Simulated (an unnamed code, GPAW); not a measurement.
# MoS2 sheet: optical absorption, part 2 of 2

A sheet has no bulk dielectric constant, so the results for MoS2 are given per area. The cell is first relaxed with the unnamed code.

GPAW 26.7.0; DFT, LDA, plane-wave PAW (GPAW data sets), scalar-relativistic, RPA, optical limit.

So far: Set-up; Relaxation.

## Step 3: Ground state

The self-consistent density comes first; it also tells whether there is a gap, which decides the occupations and the need for a Drude term.

This step: DFT, LDA, plane-wave PAW (GPAW data sets), scalar-relativistic, ground state (GPAW 26.7.0).

The cell differs from the one that the last finished run ended in (c 30.061 → 19.130 Å).

Contents of gs.py:

```python
from ase import Atoms
from ase.dft.bandgap import bandgap
from gpaw import GPAW, PW, FermiDirac

atoms = Atoms(['Mo', 'S', 'S'],
              cell=[[3.12000556, 0.00000000, 0.00000000],
                    [-1.56000278, 2.70200407, 0.00000000],
                    [0.00000000, 0.00000000, 19.13029600]],
              scaled_positions=[[1.00000000, 1.00000000, 0.50000000],
                                [0.66666667, 0.33333333, 0.41880454],
                                [0.66666667, 0.33333333, 0.58119546]],
              pbc=[True, True, False])
atoms.calc = GPAW(mode=PW(500), xc='LDA', kpts={'size': (8, 8, 1), 'gamma': True},
                  occupations=FermiDirac(0.05), maxiter=150, txt='gs.txt')
print('energy (eV)', atoms.get_potential_energy())
print('Fermi level (eV)', atoms.calc.get_fermi_level())
print('valence electrons', atoms.calc.get_number_of_electrons())
print('gap (eV)', bandgap(atoms.calc, output=None)[0])
print('direct gap (eV)', bandgap(atoms.calc, direct=True, output=None)[0])
atoms.calc.write('gs.gpw')
```

Started as:

```sh
$ OMP_NUM_THREADS=1 python gs.py
```

Numbers of over 12 decimals in the logs are rounded to 6 here.

The log of the run:

```text
__  _  _
 | _ |_)|_||  |
 |__||  | ||/\| - 26.7.0

Versions:
  Python: 3.12.14
  ASE:    3.29.0
  Numpy:  2.5.5
  Scipy:  1.18.1
  Libxc:  7.0.0

Input parameters:
  mode=PW(ecut=500.0),
  kpts=MonkhorstPack(size=(8, 8, 1), gamma=True),
  maxiter=150,
  occupations=Occupations(name='fermi-dirac', width=0.05, fixmagmom=False),
  xc=XC(name='LDA')

Diagonalizing LCAO Hamiltonian
Converting LCAO to pw mode

       S
         Mo

       S

Atoms  # Å, Bohr magnetons
|   | symbol |        x |        y |         z |    initial magnetic moments |
| 0 |     Mo | 1.560003 | 2.702004 |  9.565148 | ( 0.0000,  0.0000,  0.0000) |
| 1 |      S | 1.560003 | 0.900668 |  8.011855 | ( 0.0000,  0.0000,  0.0000) |
| 2 |      S | 1.560003 | 0.900668 | 11.118441 | ( 0.0000,  0.0000,  0.0000) |

Unit cell  # Å
| periodic |         x |        y |         z |   lengths |     angles |
|      yes |  3.120006 | 0.000000 |  0.000000 |  3.120006 |  90.000000 |
|      yes | -1.560003 | 2.702004 |  0.000000 |  3.120006 |  90.000000 |
|       no |  0.000000 | 0.000000 | 19.130296 | 19.130296 | 120.000000 |

Number of symmetries: 4
Symmetry operations  # r_c * U_cc + t_c -> r_c
|   | kind |            matrix            |
| 0 |  E   |  1, 0, 0,  0, 1, 0,  0, 0, 1 |
| 1 |  σ   |  1, 0, 0,  0, 1, 0,  0, 0,-1 |
| 2 |  σ   | -1, 0, 0,  1, 1, 0,  0, 0, 1 |
| 3 |  C2  | -1, 0, 0,  1, 1, 0,  0, 0,-1 |

BZ-sampling:
  Number of BZ points: 64
  Number of IBZ points: 21

  Monkhorst-Pack size: [8, 8, 1]
  Monkhorst-Pack shift: [0.0625, 0.0625, 0.0]

K-points  # in reciprocal-cell coordinates
|     |                                coordinates |     weight |
|   0 | (  0.00000000,   0.00000000,   0.00000000) | 0.01562500 |
|   1 | (  0.00000000,   0.12500000,   0.00000000) | 0.03125000 |
|   2 | (  0.00000000,   0.25000000,   0.00000000) | 0.03125000 |
|   3 | (  0.00000000,   0.37500000,   0.00000000) | 0.03125000 |
|   4 | (  0.00000000,   0.50000000,   0.00000000) | 0.01562500 |
|   5 | (  0.12500000,   0.00000000,   0.00000000) | 0.06250000 |
|   6 | (  0.12500000,   0.12500000,   0.00000000) | 0.06250000 |
|   7 | (  0.12500000,   0.25000000,   0.00000000) | 0.06250000 |
|   8 | (  0.12500000,   0.50000000,   0.00000000) | 0.06250000 |
|   9 | (  0.25000000,  -0.12500000,   0.00000000) | 0.03125000 |
| ... |                                            |            |
|  20 | (  0.50000000,   0.50000000,   0.00000000) | 0.03125000 |

Plane wave coefficients: 4120
Cutoff: 500.0 eV

Spin-components: 1 (collinear spins)
Bands:           20
Projectors:      16
Spin-degeneracy: 2
Datatype:        complex128

Parallelization:
  kpt:    1
  domain: 1
  band:   1

Density:
  Valence electrons: 26.0
  Components: 1
  Grid points: [ 18  18 100]
  Charge: 0.0  # |e|

Potential:
  Grid points: [ 18  18 100]

species:
  Mo:
    name:    Molybdenum
    id:
    Z:       42.0
    valence: 14
    core:    28
    charge:  0.0  # [|e|]
    compensation charges:
      type: gauss
      rc: 0.38  # [Å]
      lmax: 2
    cutoffs:
      filter: 2.16  # [Å]
      core: 1.42  # [Å]
    projectors
    | kind |    occ | energy [eV] | rcut [Å] |
    |   4s |  2.000 |     -64.384 |    1.238 |
    |   5s |  1.000 |      -4.319 |    1.238 |
    |   4p |  6.000 |     -38.595 |    1.296 |
    |   5p |  0.000 |      -1.161 |    1.296 |
    |   4d |  5.000 |      -3.933 |    1.296 |
    |    d |        |      23.278 |    1.296 |

    Using partial waves for Mo as LCAO basis

  S:
    name:    Sulfur
    id:
    Z:       16.0
    valence: 6
    core:    10
    charge:  0.0  # [|e|]
    compensation charges:
      type: gauss
      rc: 0.24  # [Å]
      lmax: 2
    cutoffs:
      filter: 1.77  # [Å]
      core: 1.66  # [Å]
    projectors
    | kind |    occ | energy [eV] | rcut [Å] |
    |   3s |  2.000 |     -17.278 |    0.974 |
    |   3p |  4.000 |      -7.106 |    0.979 |
    |    s |        |       9.933 |    0.974 |
    |    p |        |      20.105 |    0.979 |
    |    d |        |       0.000 |    0.900 |

    Using partial waves for S as LCAO basis

Reference energy: -131668.980924  # eV

eigensolver:
  PPCG
  Converge bands: occupied
  niter=2

density mixing:
  MSR1-Mixer
  Pratt-step length: 0.05
  Maximum mixing coefficient: 0.75
  Old densities: 10
  SVD Regularization: 0.005
  Good broyden scale: 1.0
  Trust region scale: 1.0
  Backstep threshold: 4.0
  History deletion threshold: 6.0
  Fourier metric: weight=20.0, sigma=0.015

occupation numbers:
  Fermi-Dirac:
    width: 0.0500  # eV

poisson solver:
  ecut: 4000.0  # eV

xc functional:
  name: None

convergence criteria:
- Maximum [total energy] change in last 3 cyles: 0.0005 eV / valence electron
- Maximum integral of absolute [dens]ity change: 0.0001 electrons / valence electron
- Maximum integral of absolute [eigenst]ate change: 4e-08 eV^2 / valence electron
maximum number of iterations: 150

SCF iterations
|iter     |      energy | eigst |  dens |
|iter:   1||  -26.293618 | +0.39 |       |
|iter:   2||  -25.854314 | -1.11 | -1.00 |
|iter:   3||  -24.788860 | -0.95 | -1.06 |
|iter:   4||  -24.753320 | -1.94 | -1.54 |
|iter:   5||  -24.755319 | -2.60 | -1.84 |
|iter:   6||  -24.745238c| -2.97 | -2.04 |
|iter:   7||  -24.745274c| -4.52 | -3.00 |
|iter:   8||  -24.745273c| -5.62 | -3.45 |
|iter:   9||  -24.745273c| -6.69 | -4.33c|
|iter:  10||  -24.745273c| -7.50c| -4.96c|

Converged in 10 steps
Energy contributions relative to reference atoms: (reference = -131668.980924)

Energy contributions:
  Kinetic:           2.922579
  Coulomb:          -8.107344
  Zero:             -0.169248
  External:          0.000000
  Xc:              -19.391261
  Entropy:          -0.000000
  Spinorbit:         0.000000
  ----------------------------
  Free energy:     -24.745273
  Extrapolated:    -24.745273

dipole moment: (-2.212054, -12.233068, 0.000006)  # |e|*Ang

Fermi level: -0.776
Eigenvalues  # (at kpt = [0.000, 0.000, 0.000])
| band index |      eig [eV] | occ [0-2] |
|          0 |       -62.375 |     2.000 |
|        ... |               |           |
|          5 |       -14.591 |     2.000 |
|          6 |        -7.512 |     2.000 |
|          7 |        -4.329 |     2.000 |
|          8 |        -4.329 |     2.000 |
|          9 |        -3.603 |     2.000 |
|         10 |        -3.150 |     2.000 |
|         11 |        -3.150 |     2.000 |
|         12 |        -1.821 |     2.000 |
|         13 |         1.241 |     0.000 |
|         14 |         1.241 |     0.000 |
|         15 |         1.527 |     0.000 |
|         16 |         1.527 |     0.000 |
|         17 |         3.883 |     0.000 |
|         18 |         4.108 |     0.000 |
|         19 |         4.689 |     0.000 |

Gap: 2.136 eV
Transition (v -> c):
  (s=0, k=0, n=12, [0.00, 0.00, 0.00]) -> (s=0, k=16, n=13, [0.38, 0.38, 0.00])
Direct/indirect transitions are different
Direct gap: 2.162 eV
Transition at: (s=0, k=12, n=12, [0.25, 0.38, 0.00])
vacuum-level: 4.453  # V

--- standard output ---
energy (eV) -24.745273
Fermi level (eV) -0.775703
valence electrons 26.0
gap (eV) 2.136403
direct gap (eV) 2.162395
```

Numbers from this step:

```
energy                 : -24.75 eV
Fermi energy           : -0.7757 eV
gap on the k-mesh      : 2.136 eV
direct gap on the mesh : 2.162 eV
electrons              : 26
```

There is a gap, 2.14 eV on this mesh (points off the mesh can give less), so no carriers' term is needed.

## Step 4: Bands for the response

At the fixed density, many empty bands are solved on the mesh of the response, since the spectrum sums over them.

This step: DFT, LDA, plane-wave PAW (GPAW data sets), scalar-relativistic, bands at fixed density (GPAW 26.7.0).

Contents of nscf.py:

```python
from ase.dft.bandgap import bandgap
from gpaw import GPAW, FermiDirac

calc = GPAW('gs.gpw').fixed_density(kpts={'size': (24, 24, 1), 'gamma': True}, nbands=51, convergence={'bands': 45},
                                    occupations=FermiDirac(0.001), txt='nscf.txt')
print('gap (eV)', bandgap(calc, output=None)[0])
print('direct gap (eV)', bandgap(calc, direct=True, output=None)[0])
print('top band over the Fermi level (eV)', min(calc.get_eigenvalues(kpt=k)[44] for k in range(len(calc.get_ibz_k_points()))) - calc.get_fermi_level())
calc.write('full.gpw', mode='all')
```

Started as:

```sh
$ OMP_NUM_THREADS=1 python nscf.py
```

The log of the run:

```text
Diagonalizing LCAO Hamiltonian
Converting LCAO to pw mode
convergence criteria:
- Maximum integral of absolute [eigenst]ate change: 4e-08 eV^2 / valence electron
maximum number of iterations: 150

SCF iterations
|iter     |      energy | eigst |  dens |
|iter:   1||             | +3.43 |       |
|iter:   2||             | +2.08 |       |
|iter:   3||             | +1.19 |       |
|iter:   4||             | +0.22 |       |
|iter:   5||             | -0.66 |       |
|iter:   6||             | -1.55 |       |
|iter:   7||             | -2.36 |       |
|iter:   8||             | -3.14 |       |
|iter:   9||             | -3.87 |       |
|iter:  10||             | -4.57 |       |
|iter:  11||             | -5.22 |       |
|iter:  12||             | -5.81 |       |
|iter:  13||             | -6.29 |       |
|iter:  14||             | -6.70 |       |
|iter:  15||             | -7.07 |       |
|iter:  16||             | -7.45c|       |
SCF steps: 16
  __  _  _
 | _ |_)|_||  |
 |__||  | ||/\| - 26.7.0

Versions:
  Python: 3.12.14
  ASE:    3.29.0
  Numpy:  2.5.5
  Scipy:  1.18.1
  Libxc:  7.0.0

Input parameters:
  mode=PW(ecut=500.0),
  convergence={'bands': 45},
  gpts=array([ 18,  18, 100]),
  kpts=MonkhorstPack(size=(24, 24, 1), gamma=True),
  maxiter=150,
  nbands=51,
  occupations=Occupations(name='fermi-dirac', width=0.001, fixmagmom=False),
  parallel={},
  xc=XC(name='LDA')

--- standard output ---
gap (eV) 1.846895
direct gap (eV) 1.846895
top band over the Fermi level (eV) 17.633736
```

Numbers from this step:

| Property | Result |
| --- | --- |
| gap on the k-mesh | 1.847 eV |
| direct gap on the mesh | 1.847 eV |

## Step 5: Dielectric function, RPA

Local fields let the induced charge screen the field inside the cell, which as a rule lowers ε, most along directions where the density is uneven.

This step: DFT, LDA, plane-wave PAW (GPAW data sets), scalar-relativistic, RPA, optical limit (GPAW 26.7.0).

Contents of df.py:

```python
from gpaw.response.df import DielectricFunction

df = DielectricFunction('full.gpw', frequencies={'type': 'nonlinear', 'domega0': 0.03, 'omega2': 8},
                        ecut=80,
                        eta=0.1,
                        nbands=45,
                        truncation='2D',
                        txt='df.txt')
for direction in ['x', 'z']:
    df.get_polarizability(xc='RPA', direction=direction, filename=f'df_{direction}.csv')
```

Started as:

```sh
$ OMP_NUM_THREADS=1 python df.py
```

The log of the run:

```text
Using integrator: PointIntegrator
NonLinearFrequencyDescriptor(from 0.000 to 86.247 eV, 527 points)
Nonperiodic BCs:  [False False  True]
Using integrator: PointIntegrator
NonLinearFrequencyDescriptor(from 0.000 to 86.247 eV, 527 points)
Nonperiodic BCs:  [False False  True]

Calculating chi0 body with:
    Ground state adapter containing:
    Number of spins: 1
    Number of kpoints: 576
    Number of irreducible kpoints: 157
    Number of completely occupied states: 13
    Number of partially occupied states: 13

    Linear response parametrization:
    q_c: [0.0, 0.0, 0.0]
    Number of frequency points: 527
    Planewave cutoff: 80.0
    Number of bands: 45
    Number of planewaves: 255
    Broadening (eta): 0.1

Integrating chi0 body.

Symmetries of q_c:
    Direct symmetries (Uq -> q): 4
    Indirect symmetries (TUq -> q): 4
In total 8 allowed symmetries.

157 groups of equivalent kpoints. 72.743056% reduction.

Integral kind: spectral function

Calculating chi0 optical extensions with:
    Ground state adapter containing:
    Number of spins: 1
    Number of kpoints: 576
    Number of irreducible kpoints: 157
    Number of completely occupied states: 13
    Number of partially occupied states: 13

    Linear response parametrization:
    Number of frequency points: 527
    Planewave cutoff: 80.0
    Number of bands: 45
    Number of planewaves: 255
    Broadening (eta): 0.1
Integrating chi0 head and wings.

Symmetries of q_c:
    Direct symmetries (Uq -> q): 4
    Indirect symmetries (TUq -> q): 4
In total 8 allowed symmetries.

157 groups of equivalent kpoints. 72.743056% reduction.

Integral kind: spectral function wings
```

Numbers from this step:

```
static polarisability along x : 5.945 Å
strongest absorbance peak     : 3.228 eV
peak absorbance               : 19.18 %
```

The absorbance of the free sheet, E ∥ x has structure finer than the step of the table below, so its rows give means over 0.5 eV, whole bins alone (the curve runs from 0 to 17.6 eV). Peaks (eV: height): 3.22: 19.2, 4.38: 17.3, 6.49: 14.0, 10.88: 14.6.

Values under the direct gap are tails of Lorentzian lines. Absorbance of the free sheet, E ∥ x against photon energy; means over each step:

| photon energy (eV) | absorbance of the free sheet, E ∥ x (%) |
| --- | --- |
| 0.5 | 0.0176 |
| 1.0 | 0.0832 |
| 1.5 | 0.354 |
| 2.0 | 2.41 |
| 2.5 | 6.06 |
| 3.0 | 17.6 |
| 3.5 | 18.0 |
| 4.0 | 14.6 |
| 4.5 | 15.6 |
| 5.0 | 13.6 |
| 5.5 | 11.4 |
| 6.0 | 12.1 |
| 6.5 | 12.9 |
| 7.0 | 10.7 |
| 7.5 | 7.60 |
| 8.0 | 7.76 |
| 8.5 | 6.01 |
| 9.0 | 7.76 |
| 9.5 | 7.97 |
| 10.0 | 8.59 |
| 10.5 | 12.3 |
| 11.0 | 14.0 |
| 11.5 | 11.1 |
| 12.0 | 9.80 |
| 12.5 | 9.33 |
| 13.0 | 7.67 |
| 13.5 | 8.17 |
| 14.0 | 7.90 |
| 14.5 | 6.71 |
| 15.0 | 6.25 |
| 15.5 | 5.98 |
| 16.0 | 5.38 |
| 16.5 | 4.62 |
| 17.0 | 3.60 |

The Im polarisability per area has structure finer than the step of the table below, so its rows give means over 0.5 eV, whole bins alone (the curve runs from 0 to 17.6 eV). Peaks (eV: height): E ∥ x 2.98: 12.5, 4.38: 7.60; E ∥ z 9.09: 0.100, 15.83: 0.214, 17.39: 0.240.

Values under the direct gap are tails of Lorentzian lines. Im polarisability per area against photon energy; means over each step:

| photon energy (eV) | E ∥ x (Å) | E ∥ z (Å) |
| --- | --- | --- |
| 0.5 | 0.0507 | 1.4e-4 |
| 1.0 | 0.126 | 2.9e-4 |
| 1.5 | 0.359 | 4.7e-4 |
| 2.0 | 1.92 | 7.2e-4 |
| 2.5 | 4.06 | 0.00130 |
| 3.0 | 11.4 | 0.00561 |
| 3.5 | 9.99 | 0.0105 |
| 4.0 | 6.82 | 0.0111 |
| 4.5 | 6.51 | 0.0182 |
| 5.0 | 4.97 | 0.0203 |
| 5.5 | 3.69 | 0.0189 |
| 6.0 | 3.63 | 0.0306 |
| 6.5 | 3.61 | 0.0339 |
| 7.0 | 2.72 | 0.0530 |
| 7.5 | 1.73 | 0.0513 |
| 8.0 | 1.66 | 0.0630 |
| 8.5 | 1.19 | 0.0734 |
| 9.0 | 1.47 | 0.0896 |
| 9.5 | 1.44 | 0.0827 |
| 10.0 | 1.48 | 0.0760 |
| 10.5 | 2.12 | 0.0809 |
| 11.0 | 2.34 | 0.0700 |
| 11.5 | 1.72 | 0.0961 |
| 12.0 | 1.43 | 0.105 |
| 12.5 | 1.30 | 0.109 |
| 13.0 | 1.01 | 0.124 |
| 13.5 | 1.04 | 0.121 |
| 14.0 | 0.966 | 0.123 |
| 14.5 | 0.782 | 0.132 |
| 15.0 | 0.700 | 0.156 |
| 15.5 | 0.647 | 0.176 |
| 16.0 | 0.560 | 0.201 |
| 16.5 | 0.464 | 0.200 |
| 17.0 | 0.345 | 0.230 |

Table of Re polarisability per area by photon energy:

| photon energy (eV) | E ∥ x (Å) | E ∥ z (Å) |
| --- | --- | --- |
| 0 | 5.94 | 0.373 |
| 1 | 6.48 | 0.375 |
| 2 | 8.61 | 0.379 |
| 3 | 6.78 | 0.390 |
| 4 | -1.04 | 0.394 |
| 5 | -1.43 | 0.402 |
| 6 | -0.791 | 0.425 |
| 7 | -1.80 | 0.429 |
| 8 | -1.07 | 0.437 |
| 9 | -0.347 | 0.438 |
| 10 | -0.151 | 0.420 |
| 11 | -0.840 | 0.451 |
| 12 | -0.931 | 0.456 |
| 13 | -1.05 | 0.474 |
| 14 | -0.962 | 0.499 |
| 15 | -0.909 | 0.530 |
| 16 | -0.838 | 0.533 |
| 17 | -0.685 | 0.576 |

## Step 6: What came out

| Property | Result |
| --- | --- |
| static polarisability along x | 5.94 Å |
| strongest absorbance peak | 3.23 eV |
| peak absorbance | 19.2 % |

At this level (LDA, RPA) the MoS2 sheet has a static in-plane polarisability of 5.94 Å and absorbs 3.7 % of green light at normal incidence. In the base run the highest peak of the absorbance is 19.2 % of normally incident light, at 3.23 eV (E ∥ x, up to 18 eV). On the mesh the gap is 1.85 eV and the least direct gap 1.85 eV. Excitons and phonon-assisted transitions are missing; LDA gaps are as a rule too small, which pulls the onset down and the polarisability up. The sum runs over mesh points, so small or evenly spaced maxima can still be ripples of the mesh. The curves end at 18 eV, about where the summed bands run out. GPAW gives the polarisability directly, with the Coulomb interaction cut off across the sheet. In this version of GPAW the matrix elements of the optical limit are incomplete, which can lower ε − 1 by up to a tenth where first-row anions or d states rule, and shift it by more in d metals. Besides steps told in other documents, this task had 1 run with a known fault of program or setting; those not told in a step above aren't shown.

[Machine, clock and banner lines and Python warnings are left out of the logs.]

[Logs are printed without paths, hosts, clocks, repeated set-up lines and the standing remarks that a program may print on its own settings, such as how far it seeks lower states.]

[Hosts, paths, dates, database ids (printed as entryN), source tags and the programs' standing remarks are cut or masked in the printed files.]
